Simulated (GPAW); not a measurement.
Planning a run of GPAW 26.7.0 on CsH (Fm-3m). The input:

```python
import json
import numpy as np
from gpaw.mpi import world
from gpaw import GPAW

calc = GPAW('gs.gpw').fixed_density(kpts={'size': (6, 6, 6), 'gamma': True},
    nbands=84,
    convergence={'bands': 72},
    txt='nscf.txt')
calc.write('full.gpw', mode='all')
res = {}
kpts = calc.get_ibz_k_points()
res['kpts'] = kpts
res['eigenvalues'] = [calc.get_eigenvalues(kpt=k) for k in range(len(kpts))]
res['n_electrons'] = calc.get_number_of_electrons()

if world.rank == 0:
    with open('result.json', 'w') as f:
        json.dump(res, f, default=lambda x: x.tolist())
```

The database entry behind the starting cell differs from later determinations by our own check (0.1 to 0.3 % short, probably kX units), so it need not match the best structure at ambient conditions.

```sh
mpirun -n 4 gpaw python run.py
```

The stored states that it reads are on a 6×6×6 mesh. The structure is cubic, space group Fm-3m (No. 225). Conventional cell: a = 6.376 Å, b = 6.376 Å, c = 6.376 Å, α = 90.00°, β = 90.00°, γ = 90.00°. Cs has 6 H at 3.19 Å nearest. Nearest to H lie 6 Cs at 3.19 Å. Farther neighbours are not listed.

**Question.** Estimate wall time and host memory on 4 MPI ranks of Arm Neoverse V2, shared host.

It took 20 s; on shared hardware allow 10 s to 41 s. Peak host memory was 0.75 GiB.

[Paths, hosts, dates, memory and timing lines, banners, echoed tables and standing remarks are left out of the program output.]

[Logs are printed without paths, hosts, clocks, repeated set-up lines and the standing remarks that a program may print on its own settings, such as how far it seeks lower states.]

[Runs of the session that timed out or met a known fault of the program may be left out.]

[Hosts, paths, dates, database ids (printed as entryN), source tags and the programs' standing remarks are cut or masked in the printed files.]
